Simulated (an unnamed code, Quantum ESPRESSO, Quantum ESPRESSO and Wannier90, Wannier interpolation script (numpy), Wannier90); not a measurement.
## ZnPt: intrinsic spin Hall effect

Aim: the intrinsic spin Hall conductivity of ZnPt and its change with filling.

Calculated with Quantum ESPRESSO and Wannier90; PBE, plane waves, spinors with spin–orbit coupling; Wannier interpolation.

### Step 1. Set-up

The structure is tetragonal, space group P4/mmm (No. 123). The conventional cell has a = 2.864 Å, b = 2.864 Å, c = 3.510 Å, α = 90.00°, β = 90.00°, γ = 90.00°. Nearest to Zn lie 8 Pt at 2.68 Å and 4 Zn at 2.86 Å. Nearest to Pt lie 8 Zn at 2.68 Å and 4 Pt at 2.86 Å. Farther neighbours are not listed.

The cell is taken from the Crystallography Open Database. 

### Step 2. Self-consistent run

A spin Hall current needs spin–orbit coupling here, so the states are spinors from the start. The run fixes the density and the energy scale for the windows of the Wannier step.

Input file scf.in:

```
&control
  calculation = 'scf', prefix = 'w', outdir = './tmp', pseudo_dir = './pseudo'
/
&system
  ibrav = 0, nat = 2, ntyp = 2
  ecutwfc = 71
  occupations = 'smearing', smearing = 'fd', degauss = 0.003675
  nbnd = 55
  noncolin = .true., lspinorb = .true.
/
&electrons
  conv_thr = 1e-09, mixing_beta = 0.4, mixing_mode = 'plain', electron_maxstep = 100
/
CELL_PARAMETERS angstrom
 2.86400000 0.00000000 0.00000000
 0.00000000 2.86400000 0.00000000
 0.00000000 0.00000000 3.51000000
ATOMIC_SPECIES
 Zn 1.0 Zn.upf
 Pt 1.0 Pt.upf
ATOMIC_POSITIONS crystal
 Zn 0.50000000 0.50000000 0.50000000
 Pt 0.00000000 0.00000000 0.00000000
K_POINTS automatic
 7 7 6 0 0 0
```

Started as:

```sh
> OMP_NUM_THREADS=1 mpirun -n 2 pw.x -nk 2 -in scf.in > scf.out
```

What it wrote:

```text
[excerpt: banner, timings and solver notes left out]
Program PWSCF v.7.5 starts
     bravais-lattice index     =            0
     lattice parameter (alat)  =       5.4122  a.u.
     unit-cell volume          =     194.2897 (a.u.)^3
     number of atoms/cell      =            2
     number of atomic types    =            2
     number of electrons       =        38.00
     number of Kohn-Sham states=           55
     kinetic-energy cutoff     =      71.0000  Ry
     charge density cutoff     =     284.0000  Ry
     scf convergence threshold =      1.0E-09
     mixing beta               =       0.4000
     number of iterations used =            8  plain     mixing
     Exchange-correlation= PBE
                           (   1   4   3   4   0   0   0)
     Non magnetic calculation with spin-orbit
     celldm(1)=   5.412176  celldm(2)=   0.000000  celldm(3)=   0.000000
     celldm(4)=   0.000000  celldm(5)=   0.000000  celldm(6)=   0.000000
     crystal axes: (cart. coord. in units of alat)
               a(1) = (   1.000000   0.000000   0.000000 )
               a(2) = (   0.000000   1.000000   0.000000 )
               a(3) = (   0.000000   0.000000   1.225559 )
     reciprocal axes: (cart. coord. in units 2 pi/alat)
               b(1) = (  1.000000  0.000000  0.000000 )
               b(2) = (  0.000000  1.000000  0.000000 )
               b(3) = (  0.000000  0.000000  0.815954 )
     PseudoPot. # 1 for Zn read from file:
     ./pseudo/Zn.upf
     Pseudo is Norm-conserving + core correction, Zval = 20.0
     Generated using ONCVPSP code by D. R. Hamann
     PseudoPot. # 2 for Pt read from file:
     ./pseudo/Pt.upf
     Pseudo is Norm-conserving + core correction, Zval = 18.0
     Generated using ONCVPSP code by D. R. Hamann
     atomic species   valence    mass     pseudopotential
     Zn               20.00     1.00000     Zn( 1.00)
     Pt               18.00     1.00000     Pt( 1.00)
     16 Sym. Ops., with inversion, found
   Cartesian axes
     site n.     atom                  positions (alat units)
         1        Zn     tau(   1) = (   0.5000000   0.5000000   0.6127793  )
         2        Pt     tau(   2) = (   0.0000000   0.0000000   0.0000000  )
     number of k points=    40  Fermi-Dirac smearing, width (Ry)=  0.0037
                       cart. coord. in units 2pi/alat
        k(    1) = (   0.0000000   0.0000000   0.0000000), wk =   0.0034014
        k(    2) = (   0.0000000   0.0000000   0.1359924), wk =   0.0068027
[... cut ...]
   -58.9327 -58.9327 -43.3130 -43.3130 -28.4459 -28.4459 -28.3639 -28.3639
    12.4178  12.4178  12.5924  12.5924  12.7060  12.7060  12.7868  12.7868
    13.6844  13.6844  14.9447  14.9447  16.0988  16.0988  16.7365  16.7365
    17.7403  17.7403  19.3872  19.3872  20.2255  20.2255  21.9483  21.9483
    24.9837  24.9837  26.3855  26.3855  28.9637  28.9637  30.4820  30.4820
    31.5544  31.5544  33.6473  33.6473  39.0341  39.0341  40.6198
          k = 0.4286 0.4286 0.2720 (  1971 PWs)   bands (ev):
  -105.7845-105.7845 -77.9931 -77.9931 -62.0073 -62.0073 -58.9506 -58.9506
   -58.9330 -58.9330 -43.3139 -43.3139 -28.4452 -28.4452 -28.3710 -28.3710
    12.6297  12.6297  12.7825  12.7825  12.8773  12.8773  13.2180  13.2180
    13.6695  13.6695  14.7081  14.7081  15.1823  15.1823  15.7218  15.7218
    18.3531  18.3531  19.7085  19.7085  21.7333  21.7333  23.7507  23.7507
    24.0108  24.0108  26.1803  26.1803  27.3333  27.3333  29.2218  29.2218
    29.8754  29.8754  31.8922  31.8922  41.1669  41.1670  42.7192
          k = 0.4286 0.4286-0.4080 (  1984 PWs)   bands (ev):
  -105.7845-105.7845 -77.9931 -77.9931 -62.0075 -62.0075 -58.9507 -58.9507
   -58.9332 -58.9332 -43.3145 -43.3145 -28.4450 -28.4450 -28.3748 -28.3748
    12.7554  12.7554  12.8611  12.8611  12.9876  12.9876  13.5714  13.5714
    13.6456  13.6456  14.4921  14.4921  14.7853  14.7853  15.3245  15.3245
    18.7918  18.7918  19.7655  19.7655  22.9508  22.9508  23.1758  23.1758
    24.5063  24.5063  25.9251  25.9251  27.2342  27.2342  28.3132  28.3132
    28.8162  28.8162  31.0610  31.0610  43.3593  43.3593  44.3413
     the Fermi energy is    20.2791 ev
!    total energy              =    -679.73457222 Ry
     estimated scf accuracy    <          9.5E-11 Ry
     smearing contrib. (-TS)   =      -0.00036230 Ry
     internal energy E=F+TS    =    -679.73420991 Ry
     The total energy is F=E-TS. E is the sum of the following terms:
     one-electron contribution =    -306.44441503 Ry
     hartree contribution      =     173.68443450 Ry
     xc contribution           =     -92.71156727 Ry
     ewald contribution        =    -454.26266211 Ry
     convergence has been achieved in  10 iterations
     XML data file, charge density, pseudopotentials, collected wavefunctions
     Called by init_run:
     Called by electrons:
     Called by c_bands:
     Called by *egterg:
     Called by h_psi:
                                        0.00s GPU  (     827 calls)
     General routines
     Parallel routines
=------------------------------------------------------------------------------=
   JOB DONE.
=------------------------------------------------------------------------------=
=------------------------------------------------------------------------------=
   JOB DONE.
=------------------------------------------------------------------------------=
```

Wall time 82 s (2 MPI ranks of Intel Xeon at 2.70GHz, shared host); 2.7 min of CPU time.

Read from the output:

```yaml
fermi_energy: 20.28 eV
```

The run, held to time reversal, converged; its Fermi energy lies at 20.28 eV on this program's zero.

### Step 3. Reference path

A path that lies mostly off the mesh serves as the test of the interpolation.

Input file bands.in:

```
&control
  calculation = 'bands', prefix = 'w', outdir = './tmp', pseudo_dir = './pseudo', verbosity = 'low'
/
&system
  ibrav = 0, nat = 2, ntyp = 2
  ecutwfc = 71
  occupations = 'smearing', smearing = 'fd', degauss = 0.003675
  nbnd = 55
  noncolin = .true., lspinorb = .true.
/
&electrons
  conv_thr = 1e-09, mixing_beta = 0.4, mixing_mode = 'plain', electron_maxstep = 100, diago_full_acc = .true.
/
CELL_PARAMETERS angstrom
 2.86400000 0.00000000 0.00000000
 0.00000000 2.86400000 0.00000000
 0.00000000 0.00000000 3.51000000
ATOMIC_SPECIES
 Zn 1.0 Zn.upf
 Pt 1.0 Pt.upf
ATOMIC_POSITIONS crystal
 Zn 0.50000000 0.50000000 0.50000000
 Pt 0.00000000 0.00000000 0.00000000
K_POINTS crystal_b
6
 0.00000000 0.00000000 0.00000000 10
 0.00000000 0.50000000 0.00000000 10
 0.50000000 0.50000000 0.00000000 10
 0.00000000 0.00000000 0.00000000 10
 0.00000000 0.00000000 0.50000000 10
 0.00000000 0.50000000 0.50000000 10
```

Started as:

```sh
> OMP_NUM_THREADS=1 mpirun -n 2 pw.x -nk 2 -in bands.in > bands.out
```

What it wrote:

```text
[excerpt: banner, timings and solver notes left out]
[banner, memory and clock lines left out]
     bravais-lattice index     =            0
     lattice parameter (alat)  =       5.4122  a.u.
     unit-cell volume          =     194.2897 (a.u.)^3
     number of atoms/cell      =            2
     number of atomic types    =            2
     number of electrons       =        38.00
     number of Kohn-Sham states=           55
     kinetic-energy cutoff     =      71.0000  Ry
     charge density cutoff     =     284.0000  Ry
     Exchange-correlation= PBE
[...]
-105.7847-105.7847 -77.9992 -77.9992 -62.0054 -62.0054 -58.9475 -58.9475
   -58.9317 -58.9317 -43.2933 -43.2933 -28.4280 -28.4280 -28.2804 -28.2804
    12.2525  12.2525  12.2945  12.2945  13.0369  13.0369  13.1453  13.1453
    13.4797  13.4797  14.5787  14.5787  15.8050  15.8050  17.9718  17.9718
    18.0651  18.0651  18.3533  18.3533  18.9309  18.9309  19.1950  19.1950
    23.2065  23.2065  24.4068  24.4068  33.6797  33.6797  35.1241  35.1241
    35.4223  35.4223  39.5964  39.5964  39.7089  39.7089  40.3462
     XML data file, pseudopotentials, collected wavefunctions
                                        0.00s GPU  (     934 calls)
                                        0.00s GPU  (     934 calls)
```

Elapsed: 56 s, on 2 MPI ranks; 1.8 min of CPU time.

### Step 4. Non-self-consistent run

This interface needs every point of a uniform mesh, without symmetry, and many empty states for the outer window.

Input file nscf.in:

```
&control
  calculation = 'nscf', prefix = 'w', outdir = './tmp', pseudo_dir = './pseudo', verbosity = 'low'
/
&system
  ibrav = 0, nat = 2, ntyp = 2
  ecutwfc = 71
  occupations = 'smearing', smearing = 'fd', degauss = 0.003675
  nbnd = 90
  noncolin = .true., lspinorb = .true.
  nosym = .true., noinv = .true.
/
&electrons
  conv_thr = 1e-09, mixing_beta = 0.4, mixing_mode = 'plain', electron_maxstep = 100, diago_full_acc = .true.
/
CELL_PARAMETERS angstrom
 2.86400000 0.00000000 0.00000000
 0.00000000 2.86400000 0.00000000
 0.00000000 0.00000000 3.51000000
ATOMIC_SPECIES
 Zn 1.0 Zn.upf
 Pt 1.0 Pt.upf
ATOMIC_POSITIONS crystal
 Zn 0.50000000 0.50000000 0.50000000
 Pt 0.00000000 0.00000000 0.00000000
K_POINTS crystal
100
 0.0000000000 0.0000000000 0.0000000000 0.01000000
 0.0000000000 0.0000000000 0.2500000000 0.01000000
 0.0000000000 0.0000000000 0.5000000000 0.01000000
 ... (the rest of the uniform mesh)
```

Started as:

```sh
> OMP_NUM_THREADS=1 mpirun -n 2 pw.x -nk 2 -in nscf.in > nscf.out
```

What it wrote:

```text
[excerpt: banner, timings and solver notes left out]
[banner, memory and clock lines left out]
     bravais-lattice index     =            0
     lattice parameter (alat)  =       5.4122  a.u.
     unit-cell volume          =     194.2897 (a.u.)^3
     number of atoms/cell      =            2
     number of atomic types    =            2
     number of electrons       =        38.00
     number of Kohn-Sham states=           90
     kinetic-energy cutoff     =      71.0000  Ry
     charge density cutoff     =     284.0000  Ry
[...]
Check: negative core charge=   -0.000003
     The potential is recalculated from file :
     ./tmp/w.save/charge-density
     Starting wfcs are   40 randomized atomic wfcs +   50 random wfcs
     Band Structure Calculation
     End of band structure calculation
     Number of k-points >= 100: set verbosity='high' to print the bands.
     the Fermi energy is    20.1230 ev
     (compare with:    20.2791 eV, computed in scf)
     XML data file, pseudopotentials, collected wavefunctions
                                        0.00s GPU  (    1798 calls)
                                        0.00s GPU  (    1798 calls)
```

Run time: 3.5 min. Hardware: 2 MPI ranks.

### Step 5. The interface to Wannier90

Overlaps between neighbouring points give spreads and the position operator; the spin matrices serve the spin current.

Input file pw2wan.in:

```
&inputpp
  outdir = './tmp', prefix = 'w', seedname = 'w'
  write_mmn = .true., write_amn = .true., write_spn = .true., spn_formatted = .true.
/
```

Started as:

```sh
> OMP_NUM_THREADS=1 mpirun -n 2 pw2wannier90.x -in pw2wan.in > pw2wannier90.out
```

What it wrote:

```text
[excerpt: banner, timings and solver notes left out]
[banner, memory and clock lines left out]
     Reading nscf_save data
     ./tmp/w.save/
     IMPORTANT: XC functional enforced from input :
     Exchange-correlation= PBE
                           (   1   4   3   4   0   0   0)
     Any further DFT definition will be discarded
     Please, verify this is what you really want
     Check: negative core charge=   -0.000003
     Reading collected, re-writing distributed wavefunctions
      Spin CASE ( non-collinear )
  Wannier mode is: standalone
  -----------------
[...]
0.500000    0.500000    0.612779  0  1  1    1.000000
[... cut ...]
  *** Compute  A projections
  Number of local k points =      100
  AMN calculated
  ---------------
  *** Compute  M
  ---------------
  Number of local k points =      100
  MMN calculated
  ------------------
  *** Compute  Spin
  ------------------
  Number of local k points =      100
  SPIN calculated
  *** Orbital terms are not computed
  *** SHC terms are not computed
  ----------------
  *** Write bands
  ----------------
  *** Plot info is not printed
  *** Parity info is not printed
  ------------
  *** Stop pp
  ------------
     Internal routines:
     Internal routines:
```

Run time: 51 s. Hardware: 2 MPI ranks; 99 s of CPU time.

### Step 6. Wannier90

The subspace is chosen for smoothness across the zone with the frozen states kept; with no localisation steps the functions are the projections of the trial orbitals on that subspace.

Input file w.win:

```
num_wann = 36
num_bands = 74
exclude_bands = 1-16
dis_win_max = 62.5
dis_froz_max = 23.28
dis_num_iter = 40
dis_conv_tol = 1e-7
dis_mix_ratio = 0.8
num_iter = 0
conv_tol = 1e-6
conv_window = 4
num_print_cycles = 50
guiding_centres = true
spinors = true
spn_formatted = true
write_u_matrices = true
begin projections
f=0.500000,0.500000,0.500000:s;p;d
f=0.000000,0.000000,0.000000:s;p;d
end projections
begin unit_cell_cart
ang
 2.86400000 0.00000000 0.00000000
 0.00000000 2.86400000 0.00000000
 0.00000000 0.00000000 3.51000000
end unit_cell_cart
begin atoms_frac
Zn 0.50000000 0.50000000 0.50000000
Pt 0.00000000 0.00000000 0.00000000
end atoms_frac
mp_grid = 5 5 4
begin kpoints
 0.0000000000 0.0000000000 0.0000000000
 0.0000000000 0.0000000000 0.2500000000
 0.0000000000 0.0000000000 0.5000000000
 ... (the rest of the uniform mesh)
end kpoints
```

Started as:

```sh
> OMP_NUM_THREADS=1 mpirun -n 2 wannier90.x w > wannier90.out
```

What it wrote:

```text
[excerpt: banners, tables of k-points and intermediate centres left out]
                                    SYSTEM
                                    ------
                              Lattice Vectors (Ang)
                    a_1     2.864000   0.000000   0.000000
                    a_2     0.000000   2.864000   0.000000
                    a_3     0.000000   0.000000   3.510000
                   Unit Cell Volume:      28.79076  (Ang^3)
                        Reciprocal-Space Vectors (Ang^-1)
                    b_1     2.193850   0.000000   0.000000
                    b_2     0.000000   2.193850   0.000000
                    b_3     0.000000   0.000000   1.790081
 *----------------------------------------------------------------------------*
 |   Site       Fractional Coordinate          Cartesian Coordinate (Ang)     |
 +----------------------------------------------------------------------------+
 | zn   1   0.50000   0.50000   0.50000   |    1.43200   1.43200   1.75500    |
 | pt   1   0.00000   0.00000   0.00000   |    0.00000   0.00000   0.00000    |
 *----------------------------------------------------------------------------*
                                ------------
                                K-POINT GRID
[... cut ...]
  WF centre and spread   18  (  1.432000,  1.432000,  1.755000 )     0.51464201
  WF centre and spread   19  (  0.000000, -0.000000,  0.000000 )     2.00951246
  WF centre and spread   20  (  0.000000, -0.000000,  0.000000 )     2.00951246
  WF centre and spread   21  ( -0.000000, -0.000000, -0.000000 )     2.16527770
  WF centre and spread   22  (  0.000000, -0.000000, -0.000000 )     2.16527770
  WF centre and spread   23  ( -0.000000, -0.000000,  0.000000 )     2.04873654
  WF centre and spread   24  ( -0.000000,  0.000000,  0.000000 )     2.04873654
  WF centre and spread   25  (  0.000000, -0.000000, -0.000000 )     2.04873654
  WF centre and spread   26  (  0.000000, -0.000000,  0.000000 )     2.04873654
  WF centre and spread   27  ( -0.000000, -0.000000, -0.000000 )     0.88667337
  WF centre and spread   28  (  0.000000,  0.000000,  0.000000 )     0.88667337
  WF centre and spread   29  ( -0.000000,  0.000000, -0.000000 )     0.87541580
  WF centre and spread   30  (  0.000000, -0.000000, -0.000000 )     0.87541580
  WF centre and spread   31  ( -0.000000,  0.000000, -0.000000 )     0.87541580
  WF centre and spread   32  (  0.000000, -0.000000,  0.000000 )     0.87541580
  WF centre and spread   33  ( -0.000000,  0.000000,  0.000000 )     0.84193682
  WF centre and spread   34  ( -0.000000, -0.000000,  0.000000 )     0.84193682
  WF centre and spread   35  ( -0.000000,  0.000000,  0.000000 )     0.89031534
  WF centre and spread   36  (  0.000000, -0.000000, -0.000000 )     0.89031534
  Sum of centres and spreads ( 25.776000, 25.776000, 31.590000 )    41.60126258
         Spreads (Ang^2)       Omega I      =    22.893046013
        ================       Omega D      =     0.000392935
                               Omega OD     =    18.707823633
    Final Spread (Ang^2)       Omega Total  =    41.601262581
 Writing checkpoint file w.chk... done
 *---------------------------------------------------------------------------*
 |                               PLOTTING                                    |
 *---------------------------------------------------------------------------*
 *===========================================================================*
 *===========================================================================*
 All done: wannier90 exiting
```

Wannier90's subspace iteration was stopped at its cap, which is common practice; the check of the interpolation is the first test of the model.

Numbers from this step:

```
gauge-invariant spread : 22.89 Å²
diagonal spread        : 3.93e-4 Å²
off-diagonal spread    : 18.71 Å²
total spread           : 41.60 Å²
```

(Continued in part 2 of 2.)

[Logs and program files are shortened in this print: banners, set-up blocks, solver, clock and traceback lines can be left out without a mark of their own.]

[Logs are printed without paths, hosts, clocks, repeated set-up lines and the standing remarks that a program may print on its own settings, such as how far it seeks lower states.]

[Hosts, paths, dates, database ids (printed as entryN), source tags and the programs' standing remarks are cut or masked in the printed files.]

[Where a cell is said to come from a database of computed structures, the database is the Materials Project.]

[Lattice constants of own cells that a recipe calls measured were typed without a cited source.]
